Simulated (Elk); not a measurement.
## Bands of TmGa3 in the lowest magnetic state tried

Aim: the bands and densities of states of TmGa3 in the lowest state of several starts.

Main program and level: Elk 11.2.3 (patched build); PBE; all-electron APW+lo, Dirac cores, scalar-relativistic bands.

## 1. The starting structure

The structure is cubic, space group Pm-3m (No. 221). Conventional cell: a = 4.188 Å, b = 4.188 Å, c = 4.188 Å, α = 90.00°, β = 90.00°, γ = 90.00°. Nearest to Tm lie 12 Ga at 2.96 Å. Nearest to Ga lie 4 Tm at 2.96 Å and 8 Ga at 2.96 Å. Farther neighbours are not listed.

## 2. The magnetic state

Bands and densities of states are read from a converged potential, so the magnetic state comes first.

This is the lowest of the starts that converged (ferro +).

The last three numbers of an atom's line are a seed field in its sphere. It points against the wanted moment and shrinks by the factor reducebf each loop.

The input, elk.in:

```
tasks
  0

xctype
  20

reducebf
  0.6

epsengy
  1e-05

maxscl
  100

rgkmax
  7.0

nempty
  12

swidth
  0.003

lmaxi
  3

spinpol
  .true.

sppath
  './'

avec
  7.91417300993 0.00000000000 0.00000000000
  0.00000000000 7.91417300993 0.00000000000
  0.00000000000 0.00000000000 7.91417300993

atoms
  2
  'Tm.in'
  1
  0.0000000000 0.0000000000 0.0000000000   0.000000 0.000000 -0.150000
  'Ga.in'
  3
  0.0000000000 0.5000000000 0.5000000000   0.000000 0.000000 0.000000
  0.5000000000 0.0000000000 0.5000000000   0.000000 0.000000 0.000000
  0.5000000000 0.5000000000 0.0000000000   0.000000 0.000000 0.000000

ngridk
  6 6 6
```

The run is started by

```bash
> OMP_NUM_THREADS=2 elk
```

Numbers of over 12 decimals in the logs are rounded to 6 here.

Log:

```text
Warning(gndstate): core states of species 2 leak from the muffin-tin :   0.7512647547E-03

--- INFO.OUT ---
┌─────────────────────────┐
│ Elk code version 11.2.3 │
└─────────────────────────┘

All units are atomic (Hartree, Bohr, etc.)

┌─────────────────────────────────────────────────┐
│ Ground-state run starting from atomic densities │
└─────────────────────────────────────────────────┘

Lattice vectors :
   7.914173010       0.000000000       0.000000000
   0.000000000       7.914173010       0.000000000
   0.000000000       0.000000000       7.914173010

Species : 1 (Tm)
 parameters loaded from : Tm.in
 name : thulium
 nuclear charge    :   -69.00000000
 electronic charge :    69.00000000
 atomic mass :    307948.2263
 muffin-tin radius :    2.800000000
 number of radial points in muffin-tin :   1393
 inner part over the whole radius :   0.9886625621E-02
 number on inner part of muffin-tin    :    998
 approximate nuclear radius :   0.9855047988E-04
 number of mesh points to nuclear radius :    516
 atomic positions (lattice), magnetic fields (Cartesian) :
  1 :   0.00000000  0.00000000  0.00000000    0.00000000  0.00000000 -0.15000000

Species : 2 (Ga)
 parameters loaded from : Ga.in
 name : gallium
 nuclear charge    :   -31.00000000
 electronic charge :    31.00000000
 atomic mass :    127097.2539
 muffin-tin radius :    2.400000000
 number of radial points in muffin-tin :    993
 inner part over the whole radius :   0.9952882137E-02
 number on inner part of muffin-tin    :    702
 approximate nuclear radius :   0.7562051033E-04
 number of mesh points to nuclear radius :    339
 atomic positions (lattice), magnetic fields (Cartesian) :
  1 :   0.00000000  0.50000000  0.50000000    0.00000000  0.00000000  0.00000000
  2 :   0.50000000  0.00000000  0.50000000    0.00000000  0.00000000  0.00000000
  3 :   0.50000000  0.50000000  0.00000000    0.00000000  0.00000000  0.00000000

Total number of atoms per unit cell :    4
Total muffin-tin volume :    265.6698299
 ratio of muffin-tin to unit cell volume :   0.5359516566

Spin treatment :
 spin-polarised
 global magnetic field (Cartesian) :    0.000000000       0.000000000       0.000000000
 collinear magnetisation in z-direction

Number of Bravais lattice symmetries :   48
Number of crystal symmetries         :   48
Crystal has inversion symmetry
Real symmetric eigensolver will be used

k-point grid :      6     6     6
k-point offset :    0.000000000       0.000000000       0.000000000
k-point set is reduced with full crystal symmetry group
Total number of k-points :       20

Muffin-tin radius times maximum |G+k| :    7.000000000
 using average radius
Maximum |G+k| for APW functions       :    2.800000000
Maximum (1/2)|G+k|²                   :    3.920000000
Maximum |G| for potential and density :    12.00000000
Constant for pseudocharge density :    8
 order of it for each species :   15  15
 order of it for pair densities of each species (exact exchange by exxq0 0: 15) :   12   9
Radial integration step length :    1

G-vector grid sizes :     32    32    32
Number of G-vectors :    14411

Maximum angular momentum used for
 APW functions            :    8
 outer part of muffin-tin :    6
 inner part of muffin-tin :    3

Number of empty states         :     48
Total number of valence states :    160
Total number of core states    :    100

Third-order local-orbitals added for an l without core states : T
Total number of local-orbitals :     91

Exchange-correlation functional :     20     0     0
 Perdew-Burke-Ernzerhof, Phys. Rev. Lett. 77, 3865 (1996)
 gradient requirement :    1
 generalised gradient approximation (GGA)

Smearing type :    3
 Fermi-Dirac
Smearing width :   0.3000000000E-02
Effective electronic temperature (K) :    947.3250744

Mixing type :    3
 Broyden mixing, J. Phys. A: Math. Gen. 17, L317 (1984)

Kohn-Sham potential initialised from atomic data

┌──────────────────────────────┐
│ Self-consistent loop started │
└──────────────────────────────┘

┌─────────────────┐
│ Loop number : 1 │
└─────────────────┘

Energies :
 Fermi                       :     0.290764
 sum of occupied eigenvalues :     -11660.970971095
 electron kinetic            :      20851.691180951
 core electron kinetic       :      20187.170415716
 Coulomb                     :     -39746.516720389
 Coulomb potential           :     -32182.065152249
 nuclear-nuclear             :     -2054.7442159621
 electron-nuclear            :     -43249.252558287
 Hartree                     :      5557.4800538596
 Madelung                    :     -23655.484144265
 xc potential                :     -329.94204881506
 xc effective B-field        :    -0.720765
 external B-field            :      0.000000
 exchange                    :     -496.67506670495
 correlation                 :     -8.523156
 electron entropic           :    -0.17619695399900E-02
 total energy                :     -19400.025524141
 (external B-field energy excluded from total)

Density of states at Fermi energy :    59.13765535
 (states/Hartree/unit cell)

Estimated indirect band gap :   0.7956814461E-03
 from k-point 9 to k-point 15
Estimated direct band gap   :   0.3771090783E-02
 at k-point 15

Charges :
 core                        :    100.0000000
 valence                     :    62.00000000
 interstitial                :    7.735105161
 muffin-tins (core leakage)
  species : 1 (Tm)
   atom 1                    :    63.06958531     (  0.1549975593E-05)
  species : 2 (Ga)
   atom 1                    :    30.39843651     (  0.7876713781E-03)
   atom 2                    :    30.39843651     (  0.7876713781E-03)
   atom 3                    :    30.39843651     (  0.7876713781E-03)
 total in muffin-tins        :    154.2648948
 total calculated charge     :    161.9972731
 total charge                :    162.0000000
 error                       :   0.2726928790E-02

Moments :
 interstitial                :   0.3541173955E-01
 muffin-tins
  species : 1 (Tm)
   atom 1                    :    7.027772099
  species : 2 (Ga)
   atom 1                    :  -0.3258719030E-01
   atom 2                    :  -0.3258719030E-01
   atom 3                    :  -0.3258719030E-01
 total in muffin-tins        :    6.930010528
 total moment                :    6.965422268

[... earlier loops left out ...]

┌──────────────────┐
│ Loop number : 28 │
└──────────────────┘

Energies :
 Fermi                       :     0.260590
 sum of occupied eigenvalues :     -11656.713324911
 electron kinetic            :      20988.735353952
 core electron kinetic       :      20186.516077014
 Coulomb                     :     -39889.233002887
 Coulomb potential           :     -31974.819643937
 nuclear-nuclear             :     -2054.7442159621
 electron-nuclear            :     -43741.720207944
 Hartree                     :      5907.2314210186
 Madelung                    :     -23901.823180919
 xc potential                :     -670.60352420305
 xc effective B-field        :    -0.25510759531768E-01
 external B-field            :      0.000000
 exchange                    :     -505.43759850686
 correlation                 :     -8.637110
 electron entropic           :    -0.79698633406888E-02
 total energy                :     -19414.580327745
 (external B-field energy excluded from total)

Density of states at Fermi energy :    271.4635513
 (states/Hartree/unit cell)

Estimated indirect band gap :   0.8440044445E-03
 from k-point 19 to k-point 2
Estimated direct band gap   :   0.1963048677E-02
 at k-point 5

Charges :
 core                        :    100.0000000
 valence                     :    62.00000000
 interstitial                :    5.435560677
 muffin-tins (core leakage)
  species : 1 (Tm)
   atom 1                    :    67.56362921     (  0.1249540446E-05)
  species : 2 (Ga)
   atom 1                    :    29.66693671     (  0.7512647547E-03)
   atom 2                    :    29.66693671     (  0.7512647547E-03)
   atom 3                    :    29.66693671     (  0.7512647547E-03)
 total in muffin-tins        :    156.5644393
 total calculated charge     :    161.9972370
 total charge                :    162.0000000
 error                       :   0.2762993795E-02

Moments :
 interstitial                :  -0.3695089142E-01
 muffin-tins
  species : 1 (Tm)
   atom 1                    :    1.282717809
  species : 2 (Ga)
   atom 1                    :  -0.1311270296E-01
   atom 2                    :  -0.1311270296E-01
   atom 3                    :  -0.1311270296E-01
 total in muffin-tins        :    1.243379700
 total moment                :    1.206428808

┌──────────────────────────────┐
│ Self-consistent loop stopped │
└──────────────────────────────┘

Warning : core states of species 2 leak from the muffin-tin :   0.7512647547E-03

Wrote STATE.OUT
```

It took 11 min on 2 threads of Arm Neoverse N1, shared host; peak memory 0.3 GiB; 20 min of CPU time.

Spin moment in the muffin-tin sphere by atom:

```
atom  spin moment in the muffin-tin sphere (μB)
 Tm1                                       1.28
 Ga2                                      -0.01
 Ga3                                      -0.01
 Ga4                                      -0.01
```

This step gave:

| Property | Result |
| --- | --- |
| density of states at the Fermi level | 9.976 states/eV/cell |
| moment between the spheres | -0.03695 μB |
| magnetization | 1.206 μB |
| final state | ferromagnetic |

## 3. Bands and density of states

The potential is kept. Point names follow a standard table for this cell's lattice and can differ from other conventions. The density of states is interpolated from the levels on the mesh (so its value at the Fermi level can differ from the smeared one of the ground-state run), and the bands are solved anew along a path of special points.

elk.in, as its differences from that of step 2:

```diff
@@ -1,3 +1,7 @@
 tasks
-  0
+  10
+  20
+  15
+  33
+  73
 
@@ -42,3 +46,3 @@
   1
-  0.0000000000 0.0000000000 0.0000000000   0.000000 0.000000 -0.150000
+  0.0000000000 0.0000000000 0.0000000000   0.000000 0.000000 -0.000150
   'Ga.in'
@@ -51 +55,22 @@
   6 6 6
+
+wplot
+  300 60 1
+  -0.35000 0.25000
+
+plot1d
+  7 84
+  0.00000000 0.00000000 0.00000000
+  0.00000000 0.50000000 0.00000000
+  0.50000000 0.50000000 0.00000000
+  0.00000000 0.00000000 0.00000000
+  0.50000000 0.50000000 0.50000000
+  0.00000000 0.50000000 0.00000000
+  0.50000000 0.50000000 0.50000000
+
+plot3d
+  0 0 0
+  1 0 0
+  0 1 0
+  0 0 1
+  21 21 21
```

The run is started by

```bash
> OMP_NUM_THREADS=2 elk
```

Log:

```text
┌─────────────────────────────────┐
│ Elk code version 11.2.3 started │
└─────────────────────────────────┘

Info(readinput): the functional depends on the density's gradient
 muffin-tin radial points multiplied by    2.00000
 (not where nrmtscf is given)

┌───────────────────┐
│ Current task : 10 │
└───────────────────┘

Info(writedos):
 Total density of states written to TDOS.OUT

 Partial density of states written to PDOS_Sss_Aaaaa.OUT
 for all species and atoms

 Spin-quantisation axis :    0.000000000       0.000000000       1.000000000

 Eigenvalues of a random matrix symmetrised with the site
 symmetries in the Yₗₘ basis written to ELMIREP.OUT for all
 species and atoms. Degenerate eigenvalues correspond to
 irreducible representations of each site symmetry group

 Interstitial density of states written to IDOS.OUT

 Fermi energy is at zero in plots

 DOS units are states/Hartree/unit cell

┌───────────────────┐
│ Current task : 20 │
└───────────────────┘

Info(bandstr):
 Band structure plot written to BAND.OUT

 Fermi energy is at zero in plot

 Vertex location lines written to BANDLINES.OUT

┌───────────────────┐
│ Current task : 15 │
└───────────────────┘

Info(writelsj):
 muffin-tin L, S and J expectation values written to LSJ.OUT

┌───────────────────┐
│ Current task : 33 │
└───────────────────┘

Info(rhoplot): 3D density plot written to RHO3D.OUT

┌───────────────────┐
│ Current task : 73 │
└───────────────────┘

Info(vecplot):
 3D magnetisation density written to MAG3D.OUT

┌──────────────────┐
│ Elk code stopped │
└──────────────────┘
```

Run time: 3.8 min. Hardware: 2 threads; peak memory 0.41 GiB.

Electronic bands along the path, in eV, zero at the Fermi level; # counts the bands kept:

```
          point  up #11  up #12  up #13  up #14  down #11  down #12  down #13  down #14
              Γ   -0.81   -0.79   -0.78    3.38      0.04      0.06      0.09      3.40
0.55 of the way   -0.93   -0.91    0.58    1.37     -0.04     -0.01      0.69      1.46
              X   -1.10   -0.77   -0.54    2.15     -0.12     -0.09      0.16      2.20
0.55 of the way   -1.09   -0.67    0.71    1.31     -0.12     -0.09      0.78      1.37
              M   -1.08    0.11    0.11    1.75     -0.09      0.12      0.12      1.75
        halfway   -0.80   -0.75    0.01    1.22     -0.08      0.00      0.36      1.27
              Γ   -0.81   -0.79   -0.78    3.38      0.04      0.06      0.09      3.40
        halfway   -1.10   -0.51   -0.50    1.71     -0.08     -0.04     -0.02      1.75
              R   -1.14   -1.11   -1.10   -1.07     -0.13     -0.11     -0.08     -0.01
        halfway   -1.11   -1.09   -0.96    0.65     -0.11     -0.10     -0.08      0.74
              X   -1.10   -0.77   -0.54    2.15     -0.12     -0.09      0.16      2.20
0.53 of the way   -1.11   -1.09   -0.99    0.34     -0.11     -0.10     -0.09      0.48
              R   -1.14   -1.11   -1.10   -1.07     -0.13     -0.11     -0.08     -0.01
```

The density of states has structure finer than the step of the table below, so its rows give means over 0.5 eV, whole bins alone (the curve runs from -9.52 to 6.75 eV). Peaks (eV: height): up -1.20: 27.1; down -0.16: 21.8; Tm1 f up -1.20: 25.7; Tm1 f down -0.16: 21.0; Ga2 p up -1.58: 0.158, -0.87: 0.16, 1.47: 0.123, 6.15: 0.151.

Table of density of states by energy, zero at the Fermi level; means over each step; values in states/eV/cell:

```
energy (eV)     up   down  Tm1 f up  Tm1 f down  Ga2 p up  Ga2 p down
       -9.0  0.277  0.276    4.1e-5      4.1e-5   0.00344     0.00342
       -8.5  0.397  0.398    1.3e-4      1.3e-4   0.00647     0.00650
       -8.0  0.454  0.453    2.0e-4      2.0e-4   0.00941     0.00943
       -7.5  0.375  0.378    2.0e-4      2.0e-4   0.00996      0.0100
       -7.0  0.300  0.301    2.4e-4      2.1e-4   0.00916     0.00917
       -6.5  0.371  0.370    5.5e-4      4.8e-4    0.0113      0.0113
       -6.0  0.724  0.728   0.00176     0.00154    0.0186      0.0187
       -5.5  0.799  0.803   0.00257     0.00218    0.0181      0.0185
       -5.0  0.719  0.710   0.00405     0.00320    0.0208      0.0207
       -4.5  0.444  0.444   0.00439     0.00318    0.0154      0.0156
       -4.0  0.441  0.438   0.00624     0.00425    0.0163      0.0159
       -3.5  0.340  0.332   0.00937     0.00502    0.0146      0.0144
       -3.0  0.565  0.550    0.0228      0.0103    0.0489      0.0487
       -2.5  0.703  0.668    0.0470      0.0133    0.0659      0.0655
       -2.0  0.819  0.655     0.166      0.0186    0.0718      0.0706
       -1.5   4.59   1.27      3.26      0.0658     0.144       0.140
       -1.0   11.1   1.56      9.77       0.223     0.135       0.139
       -0.5   1.09   4.53     0.320        3.56    0.0769      0.0937
        0.0  0.921   9.83     0.129        9.15    0.0727      0.0629
        0.5  0.759   1.36    0.0770       0.545    0.0601      0.0680
        1.0  0.462  0.457    0.0223      0.0865    0.0411      0.0352
        1.5   1.01   1.06    0.0432       0.103    0.0911      0.0945
        2.0  0.567  0.535    0.0197      0.0359    0.0499      0.0443
        2.5  0.921  0.928    0.0255      0.0422    0.0712      0.0722
        3.0  0.961  0.952    0.0224      0.0340    0.0715      0.0701
        3.5   1.06   1.04    0.0205      0.0288    0.0736      0.0742
        4.0   1.50   1.47    0.0208      0.0262    0.0931      0.0916
        4.5   1.39   1.25    0.0173      0.0203    0.0723      0.0720
        5.0   1.28   1.42    0.0103      0.0139    0.0518      0.0596
        5.5   1.78   1.74    0.0180      0.0197    0.0824      0.0812
        6.0   1.40   1.39    0.0178      0.0195    0.0995      0.0870
```

## 4. What came out

| Item | Value |
| --- | --- |
| state | ferromagnetic |
| largest moment | 1.28 μB |

In words: Right at the Fermi level (the table gives means over its steps) the density of states is 0.80 states/eV a cell for spin up and 6.2 for spin down. Within the window shown, the centres of the Tm1 f states of the two spins lie 0.99 eV apart, a rough measure of the splitting of the spins. The state is the lowest of the starts that converged; no opposed start was among them. These are Kohn–Sham levels without spin–orbit coupling. Open f shells have many stationary orbital fillings, so the state need not be the lowest, and spin-only moments miss the orbital part. Without a U the functional spreads the 4f electrons too much, so the state and its energies are unreliable.

[Logs and program files are shortened in this print: banners, set-up blocks, solver, clock and traceback lines can be left out without a mark of their own.]

[Logs are printed without paths, hosts, clocks, repeated set-up lines and the standing remarks that a program may print on its own settings, such as how far it seeks lower states.]

[Hosts, paths, dates, database ids (printed as entryN), source tags and the programs' standing remarks are cut or masked in the printed files.]

[Where a cell is said to come from a database of computed structures, the database is the Materials Project.]
